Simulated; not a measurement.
Whose spectrum is this?

Method: PBE, independent particles, without spin-orbit coupling, line width 0.1 eV (Gaussian); metals get a typed carrier damping. The response is along the first axis of the cell.

```
E (eV)  absorbance (%)
  0.00            0.00
  0.25            0.00
  0.50            0.00
  0.75            0.00
  1.00            0.00
  1.25            0.00
  1.50            0.00
  1.75            0.00
  2.00            0.00
  2.25            0.00
  2.50            0.04
  2.75            0.71
  3.00            2.59
  3.25            2.55
  3.50            2.40
  3.75            2.14
  4.00            4.34
  4.25            6.23
  4.50            8.20
  4.75            7.13
  5.00            9.01
  5.25           16.49
  5.50            9.76
  5.75            7.42
  6.00            5.57
  6.25            5.53
  6.50            8.35
  6.75            9.55
  7.00            8.80
  7.25            8.53
  7.50            7.81
  7.75            7.34
  8.00            8.79
  8.25            8.56
  8.50            8.34
  8.75            7.89
  9.00            8.87
  9.25            6.58
  9.50            7.75
  9.75            5.77
 10.00            6.56
 10.25            6.25
 10.50            5.37
 10.75            4.72
 11.00            4.64
 11.25            5.43
 11.50            7.32
 11.75            7.82
 12.00            7.24
```

Task: To which candidate does it belong?
A. ZnH2S2 sheet (C2)
B. CdH2S2 sheet (C2)
C. CdHClO sheet (P3m1)
D. WSO sheet (P3m1)

Result: B. CdH2S2 sheet (C2): least direct gap 2.55 eV, static polarisability 1.94 Å, strongest peak along the first axis at 5.23 eV. The others: CdHClO sheet (P3m1), least direct gap 2.56 eV, static polarisability 1.22 Å, strongest peak along the first axis at 11.61 eV; ZnH2S2 sheet (C2), least direct gap 3.75 eV, static polarisability 1.62 Å, strongest peak along the first axis at 7.80 eV; WSO sheet (P3m1), least direct gap 2.33 eV, static polarisability 5.45 Å, strongest peak along the first axis at 4.95 eV.

Note: cells built here by substitution need not match a known phase.

Measured cost of this study's runs, whether or not they are used above (PBE, cutoff 420 eV), on shared hosts:

| run | formula | atoms | k-mesh | dense mesh | hardware | wall time |
| --- | --- | --- | --- | --- | --- | --- |
| cell relaxation | CdH2S2 | 5 | 7×7×1 | – | 4 threads of AMD EPYC 9R45 (Zen 5) | 16 s |
| SCF and bands | CdH2S2 | 5 | 7×7×1 | – | 4 threads of AMD EPYC 9R45 (Zen 5) | 2.7 s |
| SCF and optical response | CdH2S2 | 5 | 7×7×1 | 10×10×1 | 4 threads of AMD EPYC 9R45 (Zen 5) | 15 s |
| cell relaxation | CdHClO | 4 | 8×8×1 | – | 4 threads of Intel Xeon Platinum 8259CL at 2.50GHz (Skylake/Cascade Lake) | 16 s |
| SCF and bands | CdHClO | 4 | 8×8×1 | – | 4 threads of Intel Xeon Platinum 8259CL at 2.50GHz (Skylake/Cascade Lake) | 7.8 s |
| SCF and optical response | CdHClO | 4 | 8×8×1 | 15×15×1 | 4 threads of Intel Xeon Platinum 8259CL at 2.50GHz (Skylake/Cascade Lake) | 41 s |
| cell relaxation | ZnH2S2 | 5 | 8×8×1 | – | 4 threads of Intel Xeon 6975P-C (Granite Rapids) | 46 s |
| SCF and bands | ZnH2S2 | 5 | 7×7×1 | – | 4 threads of Intel Xeon 6975P-C (Granite Rapids) | 3.7 s |
| SCF and optical response | ZnH2S2 | 5 | 7×7×1 | 10×10×1 | 4 threads of Intel Xeon 6975P-C (Granite Rapids) | 12 s |
| cell relaxation | WSO | 3 | 11×11×1 | – | 4 threads of Intel Xeon Platinum 8488C (Sapphire Rapids) | 14 s |
| SCF and bands | WSO | 3 | 10×10×1 | – | 4 threads of Intel Xeon Platinum 8488C (Sapphire Rapids) | 4.6 s |
| SCF and optical response | WSO | 3 | 10×10×1 | 18×18×1 | 4 threads of Intel Xeon Platinum 8488C (Sapphire Rapids) | 19 s |

[Logs are printed without paths, hosts, clocks, repeated set-up lines and the standing remarks that a program may print on its own settings, such as how far it seeks lower states.]
